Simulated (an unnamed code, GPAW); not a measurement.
# Ba2P (model structure): what the settings do to the optical spectrum

Aim: to see which settings the spectrum of Ba2P (model structure) depends on. The structure is a model built here, which may or may not match a known phase. The cell is first relaxed with the unnamed code.

Program: GPAW 26.7.0. Level of theory: DFT, revPBE, plane-wave PAW (GPAW data sets), scalar-relativistic, RPA, optical limit. Results are calculated unless marked as measured.

## (1) The structure

The cell holds 3 atoms: 2 Ba and 1 P. Cell: a = 4.290 Å, b = 4.290 Å, c = 30.186 Å, α = 90.0°, β = 90.0°, γ = 60.0°. All N replaced by P in a single layer of Ba2N. Vacuum lies along c. The height across the vacuum is the one that the program set for its solve, not the one typed.

## (2) Relaxation

Spectra hang on bond lengths, so the cell is first brought to its minimum.

This step: DFT, revPBE, plane-wave PAW, default files, scalar-relativistic, relaxation (unnamed code).

File input.yaml:

```yaml
crystal:
  lattice:
    - [4.289558081, 0.0, 0.0]
    - [2.1447790405, 3.7148662691, 0.0]
    - [0.0, 0.0, 18.9988205]
  atoms:
    - { symbol: Ba, position: [0.3333333333, 0.3333333333, 0.58402512] }
    - { symbol: Ba, position: [0.6666666667, 0.6666666667, 0.41597488] }
    - { symbol: P, position: [0.0, 0.0, 0.5] }
  periodic: [true, true, false]
kpoints:
  mp_grid: { grid: [6, 6, 1] }
scf:
  occupations: { method: fermi_dirac, width: 0.05 }
hamiltonian:
  xc: revpbe
output:
  forces: true
  stress: true
  write_density: true
  write_potential: true
  elf: true
  volumetric_format: npy
relax:
  f_tol: 0.02
  max_steps: 50
  cell: {}
```

Run with:

```console
$ dft run input.yaml --threads 1 --pin off --max-ram 4096MiB --backend cpu --events-out ev --progress --plain --runs-dir out
```

Numbers of over 12 decimals in the logs are rounded to 6 here.

Log:

```text
[...]
F+E_penalty+E_count = -12673.03424039 eV   max|allowed force component| = 1.315e-2 eV/Å   (the final SCF, on the basis selected at the relaxed cell)
  cell:  # Å, volume = 571.0971 Å³
    - [4.674018, 0, 0]
    - [2.337009, 4.047818, 0]
    - [0, 0, 30.185513]
  atoms:
    - { symbol: Ba, position: [0.333333, 0.333333, 0.371013] }
    - { symbol: Ba, position: [0.666667, 0.666667, 0.258389] }
    - { symbol: P, position: [0, 0, 0.314701] }
[key lines of the parts left out:]
SCF converged after 6 iterations
Free energy (F): -12673.034240 eV
Fermi energy:    -2.670208 eV
P = ½ c Tr σ = 0.0272 N/m
```

Elapsed: 37 s, on 1 thread of Arm Neoverse V1, shared host; peak memory 0.61 GiB.

With the open boundary the program solves in a cell lengthened to 30.2 Å along the normal; volumes below are of that cell.

The steps of the relaxation:

| step | energy less that of the first step (eV) | largest force component (eV/Å) | volume (Å³) |
| --- | --- | --- | --- |
| 1 | 0.0000 | 1.5839 | 481.01 |
| 2 | -0.4086 | 0.0979 | 491.45 |
| 3 | -0.5407 | 0.0110 | 521.80 |
| 4 | -0.6145 | 0.0278 | 566.37 |
| 5 | -0.6153 | 0.0132 | 571.10 |
| 6* | -0.6178 | 0.0131 | 571.10 |

Relaxation steps marked * repeat the geometry before them on a plane-wave basis chosen anew for their cell, so energy and pressure can jump there.

The run keeps the 12 symmetry operations that it works with, so distortions that break them were not tested.

| cell as run | before | after | change |
| --- | --- | --- | --- |
| a (Å) | 4.290 | 4.674 | +9.0 % |
| b (Å) | 4.290 | 4.674 | +9.0 % |

The atoms that moved most (Å, along periodic axes as changes of fractional coordinates times the final cell, across vacuum about the mean position):

```
atom     dx     dy      dz  length
 Ba1  0.000  0.000   0.103   0.103
 Ba2  0.000  0.000  -0.103   0.103
```

Final coordinates:

```xyz
3
Lattice="4.6740 0.0000 0.0000 2.3370 4.0478 0.0000 0.0000 0.0000 30.1855" Properties=species:S:1:pos:R:3
Ba    2.3370    1.3493   11.1992
Ba    4.6740    2.6985    7.7996
P     0.0000    0.0000    9.4994
```

The relaxation ends with a largest force component of 0.013 eV/Å.

## (3) Ground state

First the ground state: is it a metal or has it a gap?

This step: DFT, revPBE, plane-wave PAW (GPAW data sets), scalar-relativistic, ground state (GPAW 26.7.0).

The cell differs from the one that the last finished run ended in (c 30.186 → 18.999 Å).

File gs.py:

```python
from ase import Atoms
from ase.dft.bandgap import bandgap
from gpaw import GPAW, PW, FermiDirac

atoms = Atoms(['Ba', 'Ba', 'P'],
              cell=[[4.674018050727, -0.000000000029, 0.000000000000],
                    [2.337009025388, 4.047818369662, 0.000000000000],
                    [0.000000000000, 0.000000000000, 18.998820500000]],
              scaled_positions=[[0.333333333333, 0.333333333333, 0.589468373000],
                                [0.666666666667, 0.666666666667, 0.410531627000],
                                [1.000000000000, 0.000000000000, 0.500000000000]],
              pbc=[True, True, False])
atoms.calc = GPAW(mode=PW(450), xc='revPBE', kpts={'size': (6, 6, 1), 'gamma': True},
                  occupations=FermiDirac(0.05), maxiter=150, txt='gs.txt')
print('energy (eV)', atoms.get_potential_energy())
print('Fermi level (eV)', atoms.calc.get_fermi_level())
print('valence electrons', atoms.calc.get_number_of_electrons())
print('gap (eV)', bandgap(atoms.calc, output=None)[0])
print('direct gap (eV)', bandgap(atoms.calc, direct=True, output=None)[0])
atoms.calc.write('gs.gpw')
```

Run with:

```console
$ OMP_NUM_THREADS=1 python gs.py
```

Log:

```text
__  _  _
 | _ |_)|_||  |
 |__||  | ||/\| - 26.7.0

Versions:
  Python: 3.12.14
  ASE:    3.29.0
  Numpy:  2.5.5
  Scipy:  1.18.1
  Libxc:  7.0.0

Input parameters:
  mode=PW(ecut=450.000000),
  kpts=MonkhorstPack(size=(6, 6, 1), gamma=True),
  maxiter=150,
  occupations=Occupations(name='fermi-dirac', width=0.05, fixmagmom=False),
  xc=XC(name='revPBE')

Diagonalizing LCAO Hamiltonian
Converting LCAO to pw mode

[...]
|          0 |       -28.159 |     2.000 |
|        ... |               |           |
|          6 |       -13.264 |     2.000 |
|          7 |       -13.264 |     2.000 |
[...]
|         12 |        -0.025 |     2.000 |
|         13 |         0.638 |     1.757 |

No gap
No difference between direct/indirect transitions
vacuum-level: 3.400  # V

--- standard output ---
energy (eV) -10.517630
Fermi level (eV) 0.737278
valence electrons 25.0
gap (eV) 0.0
direct gap (eV) 0.0
[key lines of the parts left out:]
Converged in 26 steps
Free energy:     -10.536473
dipole moment: (-18.961974, -10.947701, 0.000007)  # |e|*Ang
```

This step gave:

```
energy       : -10.52 eV
Fermi energy : 0.7373 eV
electrons    : 25
```

There are states at the Fermi level within the smearing, so the occupations stay smeared and the carriers get a Drude term.

## (4) Bands for the response

At the fixed density, many empty bands are solved on the mesh of the response, since the spectrum sums over them.

This step: DFT, revPBE, plane-wave PAW (GPAW data sets), scalar-relativistic, bands at fixed density (GPAW 26.7.0).

File nscf.py:

```python
from ase.dft.bandgap import bandgap
from gpaw import GPAW, FermiDirac

calc = GPAW('gs.gpw').fixed_density(kpts={'size': (20, 20, 1), 'gamma': True}, nbands=69, convergence={'bands': 63},
                                    occupations=FermiDirac(0.05), txt='nscf.txt')
print('gap (eV)', bandgap(calc, output=None)[0])
print('direct gap (eV)', bandgap(calc, direct=True, output=None)[0])
print('top band over the Fermi level (eV)', min(calc.get_eigenvalues(kpt=k)[62] for k in range(len(calc.get_ibz_k_points()))) - calc.get_fermi_level())
calc.write('full.gpw', mode='all')
```

Run with:

```console
$ OMP_NUM_THREADS=1 python nscf.py
```

Log:

```text
Diagonalizing LCAO Hamiltonian
Converting LCAO to pw mode
convergence criteria:
- Maximum integral of absolute [eigenst]ate change: 4e-08 eV^2 / valence electron
maximum number of iterations: 150

SCF iterations
|iter     |      energy | eigst |  dens |
|iter:   1||             | +3.68 |       |
|iter:   2||             | +2.29 |       |
|iter:   3||             | +1.21 |       |
[...]
|iter:  18||             | -7.11 |       |
|iter:  19||             | -7.34 |       |
|iter:  20||             | -7.55c|       |
SCF steps: 20
  __  _  _
 | _ |_)|_||  |
 |__||  | ||/\| - 26.7.0

Versions:
  Python: 3.12.14
  ASE:    3.29.0
  Numpy:  2.5.5
  Scipy:  1.18.1
  Libxc:  7.0.0

Input parameters:
  mode=PW(ecut=450.000000),
  convergence={'bands': 63},
  gpts=array([24, 24, 96]),
  kpts=MonkhorstPack(size=(20, 20, 1), gamma=True),
  maxiter=150,
  nbands=69,
  occupations=Occupations(name='fermi-dirac', width=0.05, fixmagmom=False),
  parallel={},
  xc=XC(name='revPBE')

--- standard output ---
gap (eV) 0.0
direct gap (eV) 0.0
top band over the Fermi level (eV) 12.968024
```

## (5) Dielectric function, RPA

Local fields let the induced charge screen the field inside the cell, which as a rule lowers ε, most along directions where the density is uneven.

This step: DFT, revPBE, plane-wave PAW (GPAW data sets), scalar-relativistic, RPA, optical limit (GPAW 26.7.0).

File df.py:

```python
from gpaw.response.df import DielectricFunction

df = DielectricFunction('full.gpw', frequencies={'type': 'nonlinear', 'domega0': 0.03, 'omega2': 8},
                        ecut=30,
                        eta=0.05,
                        nbands=63,
                        truncation='2D',
                        rate=0.05,
                        txt='df.txt')
for direction in ['x', 'z']:
    df.get_polarizability(xc='RPA', direction=direction, filename=f'df_{direction}.csv')
```

Run with:

```console
$ OMP_NUM_THREADS=1 python df.py
```

Log:

```text
Using integrator: PointIntegrator
NonLinearFrequencyDescriptor(from 0.000 to 43.551 eV, 447 points)
Nonperiodic BCs:  [False False  True]
Using integrator: PointIntegrator
NonLinearFrequencyDescriptor(from 0.000 to 43.551 eV, 447 points)
Nonperiodic BCs:  [False False  True]
Using integrator: PointIntegrator

Calculating chi0 body with:
    Ground state adapter containing:
    Number of spins: 1
    Number of kpoints: 400
    Number of irreducible kpoints: 44
    Number of completely occupied states: 12
    Number of partially occupied states: 15

[...]
Integral kind: spectral function wings

Calculating drude chi0 with:
    Number of frequency points:447
    Plasma frequency decay rate: 0.05 eV

    Ground state adapter containing:
    Number of spins: 1
    Number of kpoints: 400
    Number of irreducible kpoints: 44
    Number of completely occupied states: 12
    Number of partially occupied states: 15

Symmetries of q_c:
    Direct symmetries (Uq -> q): 12
    Indirect symmetries (TUq -> q): 0
In total 12 allowed symmetries.

44 groups of equivalent kpoints. 89.0% reduction.

Integral kind: intraband
Plasma frequency:
[[1.44+0.j 0.  +0.j 0.  +0.j]
 [0.  +0.j 1.44+0.j 0.  -0.j]
 [0.  +0.j 0.  -0.j 0.01+0.j]]
```

The absorbance of the free sheet, E ∥ x has structure finer than the step of the table below, so its rows give means over 0.5 eV, whole bins alone (the curve runs from 0.305 to 12.9 eV). Peaks (eV: height): 2.43: 6.35, 3.18: 8.12, 3.94: 7.12, 5.17: 6.66, 6.23: 10.4.

Sum at mesh points, not converged in k. The absorbance of the free sheet, E ∥ x by photon energy; means over each step:

photon energy (eV), absorbance of the free sheet, E ∥ x (%) and a bar:
```
      1.0        0.7 
      1.5        1.0 #
      2.0        3.5 ############
      2.5        5.7 #####################
      3.0        6.7 #########################
      3.5        6.3 #######################
      4.0        6.3 #######################
      4.5        5.6 #####################
      5.0        5.8 #####################
      5.5        6.4 ########################
      6.0        7.8 ##############################
      6.5        7.9 ##############################
      7.0        4.6 ################
      7.5        3.2 ##########
      8.0        2.5 ########
      8.5        2.3 #######
      9.0        2.1 ######
      9.5        2.4 #######
     10.0        2.2 ######
     10.5        2.3 #######
     11.0        1.9 #####
     11.5        1.7 ####
     12.0        1.8 #####
     12.5        1.9 #####
```

## (6) Fewer bands

Against step 5, at the same geometry, the band count changes.

How many empty bands does the window need?

Edit df.py of step 5 so:

```diff
@@ -5,3 +5,3 @@
                         eta=0.05,
-                        nbands=63,
+                        nbands=29,
                         truncation='2D',
@@ -9,3 +9,3 @@
                         txt='df.txt')
-for direction in ['x', 'z']:
+for direction in ['x']:
     df.get_polarizability(xc='RPA', direction=direction, filename=f'df_{direction}.csv')
```

Run with:

```console
$ OMP_NUM_THREADS=1 python df.py
```

Log:

```text
Using integrator: PointIntegrator
NonLinearFrequencyDescriptor(from 0.000 to 34.562 eV, 414 points)
Nonperiodic BCs:  [False False  True]
Using integrator: PointIntegrator
NonLinearFrequencyDescriptor(from 0.000 to 34.562 eV, 414 points)
Nonperiodic BCs:  [False False  True]
Using integrator: PointIntegrator

Calculating chi0 body with:
    Ground state adapter containing:
    Number of spins: 1
    Number of kpoints: 400
    Number of irreducible kpoints: 44
    Number of completely occupied states: 12
    Number of partially occupied states: 15

[...]
Integral kind: spectral function wings

Calculating drude chi0 with:
    Number of frequency points:414
    Plasma frequency decay rate: 0.05 eV

    Ground state adapter containing:
    Number of spins: 1
    Number of kpoints: 400
    Number of irreducible kpoints: 44
    Number of completely occupied states: 12
    Number of partially occupied states: 15

Symmetries of q_c:
    Direct symmetries (Uq -> q): 12
    Indirect symmetries (TUq -> q): 0
In total 12 allowed symmetries.

44 groups of equivalent kpoints. 89.0% reduction.

Integral kind: intraband
Plasma frequency:
[[1.44+0.j 0.  +0.j 0.  +0.j]
 [0.  +0.j 1.44+0.j 0.  -0.j]
 [0.  +0.j 0.  -0.j 0.01+0.j]]
```

The runs together. The absorbance of the free sheet by photon energy; read off at these points:

```csv
photon energy (eV),base run (%),fewer bands (%)
0.50,3.23,3.23
1.00,0.623,0.623
1.50,0.733,0.727
2.00,3.48,3.31
2.50,6.00,5.86
3.00,6.76,6.52
3.18,8.12,8.21
3.50,6.35,6.45
3.94,7.11,7.25
4.00,6.85,7.12
4.50,5.44,5.75
5.00,5.30,5.52
5.17,6.64,6.84
5.50,6.34,6.36
5.61,7.68,7.76
6.00,7.17,7.38
6.23,10.4,11.1
6.28,10.0,11.5
6.50,7.49,9.49
7.00,4.56,-
7.50,3.09,-
8.00,2.24,-
8.50,2.30,-
9.00,2.07,-
9.50,2.47,-
10.00,2.09,-
10.50,2.37,-
11.00,1.91,-
11.50,1.59,-
12.00,1.81,-
12.50,1.87,-
```

## (7) Carrier damping, 0.4 eV

The Drude term's damping is changed.

Edit df.py of step 6 so:

```diff
@@ -5,5 +5,5 @@
                         eta=0.05,
-                        nbands=29,
+                        nbands=63,
                         truncation='2D',
-                        rate=0.05,
+                        rate=0.4,
                         txt='df.txt')
```

Run with:

```console
$ OMP_NUM_THREADS=1 python df.py
```

Log:

```text
Using integrator: PointIntegrator
NonLinearFrequencyDescriptor(from 0.000 to 43.551 eV, 447 points)
Nonperiodic BCs:  [False False  True]
Using integrator: PointIntegrator
NonLinearFrequencyDescriptor(from 0.000 to 43.551 eV, 447 points)
Nonperiodic BCs:  [False False  True]
Using integrator: PointIntegrator

Calculating chi0 body with:
    Ground state adapter containing:
    Number of spins: 1
    Number of kpoints: 400
    Number of irreducible kpoints: 44
    Number of completely occupied states: 12
    Number of partially occupied states: 15

[...]
Integral kind: spectral function wings

Calculating drude chi0 with:
    Number of frequency points:447
    Plasma frequency decay rate: 0.4 eV

    Ground state adapter containing:
    Number of spins: 1
    Number of kpoints: 400
    Number of irreducible kpoints: 44
    Number of completely occupied states: 12
    Number of partially occupied states: 15

Symmetries of q_c:
    Direct symmetries (Uq -> q): 12
    Indirect symmetries (TUq -> q): 0
In total 12 allowed symmetries.

44 groups of equivalent kpoints. 89.0% reduction.

Integral kind: intraband
Plasma frequency:
[[1.44+0.j 0.  +0.j 0.  +0.j]
 [0.  +0.j 1.44+0.j 0.  -0.j]
 [0.  +0.j 0.  -0.j 0.01+0.j]]
```

The runs together. The absorbance of the free sheet by photon energy; read off at these points:

```
photon energy (eV)  base run (%)  carrier damping, 0.4 eV (%)
             0.500          3.23                            -
             0.750          1.40                            -
             1.000         0.623                            -
             1.250         0.559                         1.26
             1.500         0.733                         1.25
             1.750          2.18                         2.57
             2.000          3.48                         3.77
             2.250          4.71                         4.94
             2.500          6.00                         6.19
             2.750          5.43                         5.59
             3.000          6.76                         6.89
             3.179          8.12                         8.23
             3.250          7.68                         7.79
             3.500          6.35                         6.44
             3.750          5.55                         5.63
             3.936          7.12                         7.19
             4.000          6.85                         6.93
             4.250          6.21                         6.28
             4.500          5.44                         5.50
             4.750          5.55                         5.60
             5.000          5.30                         5.35
             5.173          6.66                         6.70
             5.250          5.94                         5.98
             5.500          6.34                         6.38
             5.615          7.72                         7.76
             5.750          7.02                         7.06
             6.000          7.17                         7.20
             6.250          10.3                         10.3
             6.500          7.49                         7.52
             6.750          5.71                         5.74
             7.000          4.56                         4.58
             7.250          3.47                         3.50
             7.500          3.09                         3.11
             7.750          2.80                         2.83
             8.000          2.24                         2.26
             8.250          2.55                         2.57
             8.500          2.30                         2.32
             8.750          2.08                         2.10
             9.000          2.07                         2.08
             9.250          2.11                         2.12
             9.500          2.47                         2.49
             9.750          2.34                         2.36
            10.000          2.09                         2.10
            10.250          2.14                         2.15
            10.500          2.37                         2.38
            10.750          2.02                         2.03
            11.000          1.91                         1.92
            11.250          1.68                         1.69
            11.500          1.59                         1.60
            11.750          1.76                         1.77
            12.000          1.81                         1.82
            12.250          1.87                         1.88
            12.500          1.87                         1.88
            12.750          2.04                         2.05
```

The most distinct maxima of the absorbance of the free sheet (base run) lie at 2.43, 3.18, 3.94, 5.17 and 6.23 eV, the highest at 6.23 eV.

[end of part 1 of 2]

[Machine, clock and banner lines and Python warnings are left out of the logs.]

[Logs are printed without paths, hosts, clocks, repeated set-up lines and the standing remarks that a program may print on its own settings, such as how far it seeks lower states.]

[Hosts, paths, dates, database ids (printed as entryN), source tags and the programs' standing remarks are cut or masked in the printed files.]
